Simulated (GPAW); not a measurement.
# Magnetic state of K2NiF4 from several starts

Wanted: the moments of K2NiF4 and the energy of each order that was tried.

Main program and level: GPAW 26.7.0; PBE with U = 6 eV on Ni d; plane waves with GPAW's PAW setups, scalar-relativistic.

### Step 1. Set-up

Symmetry: I4/mmm, No. 139, tetragonal system. The conventional cell has a = 4.006 Å, b = 4.006 Å, c = 13.076 Å, α = 90.00°, β = 90.00°, γ = 90.00°. Nearest to K lie 9 F at 2.63 to 2.83 Å. Nearest to Ni lie 6 F at 1.97 to 2.00 Å. Nearest to F lie 1 Ni at 1.97 Å and 5 K at 2.63 to 2.83 Å. Nearest to F lie 2 Ni at 2.00 Å and 4 K at 2.79 Å. Farther neighbours and most contacts between anions are not listed.

### Step 2. Run 1 (ferro +)

Parallel moments need no larger cell; this start tests for a ferromagnetic state only. A Hubbard U of customary size acts on the open shell; it was not fitted to this crystal.

Contents of order1.py:

```python
import json
import numpy as np
from ase import Atoms
from ase.parallel import paropen, parprint
from gpaw import GPAW

atoms = Atoms(['K', 'K', 'Ni', 'F', 'F', 'F', 'F'],
    cell=[[-2.003, 2.003, 6.538],
         [2.003, -2.003, 6.538],
         [2.003, 2.003, -6.538]],
    scaled_positions=[[0.352, 0.352, 0.0],
         [0.648, 0.648, 0.0],
         [0.0, 0.0, 0.0],
         [0.151, 0.151, 0.0],
         [0.849, 0.849, 0.0],
         [0.0, 0.5, 0.5],
         [0.5, 0.0, 0.5]],
    pbc=True,
    magmoms=[0.0, 0.0, 2.0, 0.0, 0.0, 0.0, 0.0])
atoms.calc = GPAW(mode={'name': 'pw', 'ecut': 700},
    xc='PBE',
    kpts={'size': (8, 8, 8), 'gamma': True},
    occupations={'name': 'fermi-dirac', 'width': 0.05},
    convergence={'density': 1e-05, 'energy': 1e-05},
    maxiter=200,
    setups={'Ni': ':d,6.0'},
    symmetry={'tolerance': 1e-4},
    txt='order1.txt')
e = atoms.get_potential_energy(force_consistent=True)
res = {'free_energy': e, 'energy_sigma0': atoms.get_potential_energy(), 'fermi_energy': atoms.calc.get_fermi_level()}
res['moments'] = atoms.get_magnetic_moments().tolist()
res['total'] = atoms.get_magnetic_moment()
parprint('site moments (muB):', np.round(res['moments'], 3))
parprint(f"total moment: {res['total']:.3f} muB")
parprint(f'free energy: {e:.6f} eV')
atoms.calc.write('order1.gpw')
with paropen('results.json', 'w') as f:
    json.dump(res, f)
```

Run with:

```sh
$ OMP_NUM_THREADS=1 mpirun -n 8 gpaw python order1.py > order1.log
```

Log:

```text
UserWarning: The angles between your unit-cell vectors are 147.3, 147.3 and 46.9 degrees.  Results may be wrong!  Please Niggli-reduce your unit-cell so that the angles are closer to 90 degrees:

  from ase.build import niggli_reduce
  niggli_reduce(atoms)

UserWarning: The angles between your unit-cell vectors are 147.3, 147.3 and 46.9 degrees.  Results may be wrong!  Please Niggli-reduce your unit-cell so that the angles are closer to 90 degrees:

  from ase.build import niggli_reduce
  niggli_reduce(atoms)

UserWarning: The angles between your unit-cell vectors are 147.3, 147.3 and 46.9 degrees.  Results may be wrong!  Please Niggli-reduce your unit-cell so that the angles are closer to 90 degrees:

  from ase.build import niggli_reduce
  niggli_reduce(atoms)

UserWarning: The angles between your unit-cell vectors are 147.3, 147.3 and 46.9 degrees.  Results may be wrong!  Please Niggli-reduce your unit-cell so that the angles are closer to 90 degrees:

  from ase.build import niggli_reduce
  niggli_reduce(atoms)

UserWarning: The angles between your unit-cell vectors are 147.3, 147.3 and 46.9 degrees.  Results may be wrong!  Please Niggli-reduce your unit-cell so that the angles are closer to 90 degrees:

  from ase.build import niggli_reduce
  niggli_reduce(atoms)

UserWarning: The angles between your unit-cell vectors are 147.3, 147.3 and 46.9 degrees.  Results may be wrong!  Please Niggli-reduce your unit-cell so that the angles are closer to 90 degrees:

  from ase.build import niggli_reduce
  niggli_reduce(atoms)

UserWarning: The angles between your unit-cell vectors are 147.3, 147.3 and 46.9 degrees.  Results may be wrong!  Please Niggli-reduce your unit-cell so that the angles are closer to 90 degrees:

  from ase.build import niggli_reduce
  niggli_reduce(atoms)

UserWarning: The angles between your unit-cell vectors are 147.3, 147.3 and 46.9 degrees.  Results may be wrong!  Please Niggli-reduce your unit-cell so that the angles are closer to 90 degrees:

  from ase.build import niggli_reduce
  niggli_reduce(atoms)

site moments (muB): [0.    0.    1.851 0.023 0.023 0.038 0.038]
total moment: 2.000 muB
free energy: -32.659891 eV

--- order1.txt ---
Input parameters:
  mode=PW(ecut=700),
  convergence={'density': 1e-05, 'energy': 1e-05},
  kpts=MonkhorstPack(size=(8, 8, 8), gamma=True),
  maxiter=200,
  occupations=Occupations(name='fermi-dirac', width=0.05),
  setups={'Ni': ':d,6.0'},
  symmetry=Symmetry(tolerance=0.0001),
  xc=XC(name='PBE')

Diagonalizing LCAO Hamiltonian
Converting LCAO to pw mode

       F

       K

       K

       F
         F
       Ni   F

Atoms  # Å, Bohr magnetons
|   | symbol |         x |         y |         z |    initial magnetic moments |
|---|--------|-----------|-----------|-----------|-----------------------------|
| 0 |      K | -0.000000 |  0.000000 |  4.602752 | ( 0.0000,  0.0000,  0.0000) |
| 1 |      K | -0.000000 |  0.000000 |  8.473248 | ( 0.0000,  0.0000,  0.0000) |
| 2 |     Ni |  0.000000 |  0.000000 |  0.000000 | ( 0.0000,  0.0000,  2.0000) |
| 3 |      F | -0.000000 |  0.000000 |  1.974476 | ( 0.0000,  0.0000,  0.0000) |
| 4 |      F |  0.000000 | -0.000000 | 11.101524 | ( 0.0000,  0.0000,  0.0000) |
| 5 |      F |  2.003000 |  0.000000 |  0.000000 | ( 0.0000,  0.0000,  0.0000) |
| 6 |      F |  0.000000 |  2.003000 |  0.000000 | ( 0.0000,  0.0000,  0.0000) |

Unit cell  # Å
| periodic |         x |         y |         z |  lengths |     angles |
|----------|-----------|-----------|-----------|----------|------------|
|      yes | -2.003000 |  2.003000 |  6.538000 | 7.125269 | 147.346811 |
|      yes |  2.003000 | -2.003000 |  6.538000 | 7.125269 | 147.346811 |
|      yes |  2.003000 |  2.003000 | -6.538000 | 7.125269 |  46.850545 |

Number of symmetries: 16

BZ-sampling:
  Number of BZ points: 512
  Number of IBZ points: 59

  Monkhorst-Pack size: [8, 8, 8]
  Monkhorst-Pack shift: [0.0625, 0.0625, 0.0625]

K-points  # in reciprocal-cell coordinates
|     |                                coordinates |     weight |
|-----|--------------------------------------------|------------|
|   0 | (  0.00000000,   0.00000000,   0.00000000) | 0.00195312 |
|   1 | (  0.12500000,  -0.12500000,   0.00000000) | 0.00781250 |
|   2 | (  0.12500000,  -0.12500000,   0.12500000) | 0.00781250 |
|   3 | (  0.12500000,   0.00000000,   0.00000000) | 0.01562500 |
|   4 | (  0.12500000,   0.12500000,  -0.12500000) | 0.00390625 |
|   5 | (  0.25000000,  -0.25000000,   0.00000000) | 0.00781250 |
|   6 | (  0.25000000,  -0.25000000,   0.12500000) | 0.01562500 |
|   7 | (  0.25000000,  -0.25000000,   0.25000000) | 0.00781250 |
|   8 | (  0.25000000,  -0.12500000,   0.00000000) | 0.03125000 |
|   9 | (  0.25000000,  -0.12500000,   0.12500000) | 0.01562500 |
| ... |                                            |            |
|  58 | (  0.50000000,   0.50000000,   0.50000000) | 0.00195312 |

Plane wave coefficients: 4461
Cutoff: 700.0 eV

Spin-components: 2 (collinear spins)
Bands:           38
Projectors:      36
Spin-degeneracy: 1
Datatype:        complex128

Parallelization:
  kpt:    8
  domain: 1
  band:   1

Density:
  Valence electrons: 62.0
  Components: 2
  Grid points: [45 45 45]
  Charge: 0.0  # |e|

Potential:
  Grid points: [45 45 45]

species:
  K:
    name:    Potassium
    Z:       19.0
    valence: 9
    core:    10
    charge:  0.0  # [|e|]
    compensation charges:
      type: gauss
      rc: 0.35  # [Å]
      lmax: 2
    cutoffs:
      filter: 1.91  # [Å]
      core: 1.27  # [Å]
    projectors
    | kind |    occ | energy [eV] | rcut [Å] |
    |------|--------|-------------|----------|
    |   3s |  2.000 |     -35.338 |    1.122 |
    |   4s |  1.000 |      -2.319 |    1.122 |
    |   3p |  6.000 |     -18.813 |    1.106 |
    |    p |        |       8.398 |    1.106 |
    |    d |        |       0.000 |    0.937 |

    Using partial waves for K as LCAO basis

  Ni:
    name:    Nickel
    Z:       28.0
    valence: 16
    core:    12
    charge:  0.0  # [|e|]
    Hubbard: {U: 6.0,  # eV
              l: 2,
              scale: True}
    compensation charges:
      type: gauss
      rc: 0.36  # [Å]
      lmax: 2
    cutoffs:
      filter: 2.14  # [Å]
      core: 1.98  # [Å]
    projectors
    | kind |    occ | energy [eV] | rcut [Å] |
    |------|--------|-------------|----------|
    |   4s |  2.000 |      -5.642 |    1.164 |
    |   3p |  6.000 |     -71.394 |    1.207 |
    |   4p |  0.000 |      -1.226 |    1.207 |
    |   3d |  8.000 |      -8.875 |    1.138 |
    |    s |        |      21.570 |    1.164 |
    |    d |        |      18.337 |    1.138 |

    Using partial waves for Ni as LCAO basis

  F:
    name:    Fluorine
    Z:       9.0
    valence: 7
    core:    2
    charge:  0.0  # [|e|]
    compensation charges:
      type: gauss
      rc: 0.20  # [Å]
      lmax: 2
    cutoffs:
      filter: 1.14  # [Å]
      core: 0.74  # [Å]
    projectors
    | kind |    occ | energy [eV] | rcut [Å] |
    |------|--------|-------------|----------|
    |   2s |  2.000 |     -29.898 |    0.635 |
    |   2p |  5.000 |     -11.110 |    0.635 |
    |    s |        |      -2.687 |    0.635 |
    |    p |        |      16.102 |    0.635 |
    |    d |        |       0.000 |    0.635 |

    Using partial waves for F as LCAO basis

Reference energy: -84988.828025  # eV

eigensolver:
  PPCG
  Converge bands: occupied
  niter=2

density mixing:
  MSR1-Mixer
  Pratt-step length: 0.05
  Maximum mixing coefficient: 0.75
  Old densities: 10
  SVD Regularization: 0.005
  Good broyden scale: 1.0
  Trust region scale: 1.0
  Backstep threshold: 4.0
  History deletion threshold: 6.0
  Fourier metric: weight=20.0, sigma=0.015

occupation numbers:
  Fermi-Dirac:
    width: 0.0500  # eV

poisson solver:
  ecut: 5600.0  # eV

xc functional:
  name: PBE with 2 nearest neighbor stencil

convergence criteria:
- Maximum integral of absolute [dens]ity change: 1e-05 electrons / valence electron
- Maximum [total energy] change in last 3 cyles: 1e-05 eV / valence electron
- Maximum integral of absolute [eigenst]ate change: 4e-08 eV^2 / valence electron
maximum number of iterations: 200

SCF iterations
|iter     |      energy | eigst |  dens |  magmom |
|---------|-------------|-------|-------|---------|
|iter:   1|       0s |  -30.798506 | +0.05 |       |  +2.0048|
|iter:   2|      12s |  -30.688687 | -1.65 | -1.17 |  +2.0046|
|iter:   3|      24s |  -32.084435 | -0.64 | -1.21 |  +2.0022|
|iter:   4|      35s |  -32.524730 | -2.21 | -1.64 |  +2.0010|
|iter:   5|      47s |  -32.654481 | -2.31 | -1.97 |  +2.0002|
|iter:   6|      59s |  -32.659150 | -3.62 | -2.53 |  +2.0000|
|iter:   7|      71s |  -32.659737 | -4.71 | -2.95 |  +2.0000|
|iter:   8|      83s |  -32.659885 | -5.13 | -3.33 |  +2.0000|
|iter:   9|      94s |  -32.659889c| -6.13 | -3.94 |  +2.0000|
|iter:  10|     106s |  -32.659891c| -6.90 | -4.24 |  +2.0000|
|iter:  11|     118s |  -32.659891c| -7.54c| -4.73 |  +2.0000|
|iter:  12|     123s |  -32.659891c| -8.44c| -5.39c|  +2.0000|

Converged in 12 steps
Energy contributions relative to reference atoms: (reference = -84988.828025)

Energy contributions:
  Kinetic:          60.529468
  Coulomb:         -51.236935
  Zero:             -0.732198
  External:          0.000000
  Xc:              -41.220225
  Entropy:          -0.000000
  Spinorbit:         0.000000
  ----------------------------
  Free energy:     -32.659891
  Extrapolated:    -32.659891

dipole moment: (-30.566537, -30.566537, 34.548843)  # |e|*Ang

Total magnetic moment: (0.000000, 0.000000, 2.000000)

Local magnetic moments
|        x |        y |        z |
|----------|----------|----------|
| 0.000000 | 0.000000 | 0.000325 |  # K    0
| 0.000000 | 0.000000 | 0.000325 |  # K    1
| 0.000000 | 0.000000 | 1.851402 |  # Ni   2
| 0.000000 | 0.000000 | 0.023017 |  # F    3
| 0.000000 | 0.000000 | 0.023017 |  # F    4
| 0.000000 | 0.000000 | 0.037527 |  # F    5
| 0.000000 | 0.000000 | 0.037527 |  # F    6

Fermi level: 2.882
Eigenvalues  # (at kpt = [0.000, 0.000, 0.000])
| band index |      eig [eV] | occ [0-1] |      eig [eV] | occ [0-1] |
|------------|---------------|-----------|---------------|-----------|
|          0 |       -61.270 |     1.000 |       -58.976 |     1.000 |
|        ... |               |           |               |           |
|         23 |        -0.723 |     1.000 |        -0.480 |     1.000 |
|         24 |        -0.539 |     1.000 |        -0.480 |     1.000 |
|         25 |        -0.539 |     1.000 |        -0.176 |     1.000 |
|         26 |        -0.255 |     1.000 |        -0.058 |     1.000 |
|         27 |        -0.099 |     1.000 |        -0.058 |     1.000 |
|         28 |        -0.099 |     1.000 |         0.531 |     1.000 |
|         29 |        -0.017 |     1.000 |         0.531 |     1.000 |
|         30 |         0.147 |     1.000 |         6.537 |     0.000 |
|         31 |         0.148 |     1.000 |         6.743 |     0.000 |
|         32 |         6.483 |     0.000 |         7.022 |     0.000 |
|         33 |         9.802 |     0.000 |        10.094 |     0.000 |
|         34 |        10.337 |     0.000 |        10.349 |     0.000 |
|         35 |        11.737 |     0.000 |        11.893 |     0.000 |
|         36 |        13.277 |     0.000 |        13.316 |     0.000 |
|         37 |        13.277 |     0.000 |        13.316 |     0.000 |

Gap: 4.906 eV
Transition (v -> c):
  (s=0, k=54, n=31, [0.50, 0.50, 0.00]) -> (s=0, k=0, n=32, [0.00, 0.00, 0.00])
Direct/indirect transitions are different
Direct gap: 5.541 eV
Transition at: (s=0->1, k=7, n=31, [0.25, -0.25, 0.25])
```

It took 2.5 min on 8 MPI ranks of Arm Neoverse V1, shared host; peak memory 3.4 GiB.

The program warns that the cell vectors are strongly skewed. A reduced cell would be the safer input.

Spin moment in the augmentation sphere by atom:

```csv
atom,spin moment in the augmentation sphere (μB)
K1,0.00
K2,0.00
Ni3,1.85
F4,0.02
F5,0.02
F6,0.04
F7,0.04
```

Numbers from this step:

```yaml
magnetization: 2 μB
final_state: ferromagnetic
```

After 12 cycles the largest moment stands at 1.85 μB.

(Part 1 of 2 ends here.)

[Logs and program files are shortened in this print: banners, set-up blocks, solver, clock and traceback lines can be left out without a mark of their own.]

[Logs are printed without paths, hosts, clocks, repeated set-up lines and the standing remarks that a program may print on its own settings, such as how far it seeks lower states.]

[Hosts, paths, dates, database ids (printed as entryN), source tags and the programs' standing remarks are cut or masked in the printed files.]

[Where a cell is said to come from a database of computed structures, the database is the Materials Project.]
